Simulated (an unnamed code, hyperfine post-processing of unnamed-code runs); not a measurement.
# Reading the 29Si spectrum of MnCu2SiSe4

Calculated values: DFT, PBEsol+U, plane-wave PAW, default files (PAW set soft_2), collinear spin, scalar-relativistic (unnamed code), contact and point-dipole shifts scaled to 320 K with Θ = 0 K (a pure Curie law); spin-only moments, above the ordering temperature.

```xyz
16
Lattice="7.9440 0.0000 0.0000 0.0000 6.7833 0.0000 0.0000 0.0000 6.5669" Properties=species:S:1:pos:R:3 pbc="T T T"
Se    3.9720    2.0489    5.6345
Se    0.0000    4.7344    2.3511
Se    6.0917    5.7073    5.7703
Se    5.8243    1.0759    2.4869
Se    2.1197    1.0759    2.4869
Se    1.8523    5.7073    5.7703
Se    3.9720    4.4175    2.6355
Se    0.0000    2.3658    5.9190
Cu    5.9459    5.5954    3.3685
Cu    5.9700    1.1879    0.0851
Cu    1.9740    1.1879    0.0851
Cu    1.9980    5.5954    3.3685
Mn    3.9720    4.4233    0.0372
Mn    0.0000    2.3600    3.3206
Si    3.9720    2.2032    3.3110
Si    0.0000    4.5801    6.5944
```

29Si MAS at 9.4 T (79.6 MHz), 20 kHz, 320 K; contact and dipolar shift alone, no orbital or quadrupolar part; lines under 1.5 % of the strongest are left out. Lines of the NMR spectrum (strongest = 100):

| position (ppm) | intensity |
| --- | --- |
| 7623.0 | 2.6 |
| 7874.4 | 14 |
| 8125.7 | 41 |
| 8377.0 | 100 |
| 8628.4 | 52 |
| 8879.7 | 10 |
| 9131.0 | 1.9 |

**Question.** Which lines are isotropic ones rather than spinning sidebands, and which Si atoms give them?

Sidebands are spaced by 251 ppm (the spinning rate over the resonance of 79.6 MHz). An isotropic line need not be the tallest: it is the area-weighted centre of its own family of sidebands, and the one that stays put when the rate is changed. Isotropic shifts: 8377 ppm for atom 15 and the 1 atom equivalent to it (4 Mn through links of 107° (4)), reduced anisotropy -537 ppm.

The run (unnamed code, SCF and fields at the nuclei, PBEsol+U, spin-polarised, MnCu2SiSe4, 16 atoms, k-mesh 3×3×3, cutoff 420 eV) took 47 s on 4 threads of Arm Neoverse V2, shared host.

[Logs are printed without paths, hosts, clocks, repeated set-up lines and the standing remarks that a program may print on its own settings, such as how far it seeks lower states.]

[Hosts, paths, dates, database ids (printed as entryN), source tags and the programs' standing remarks are cut or masked in the printed files.]
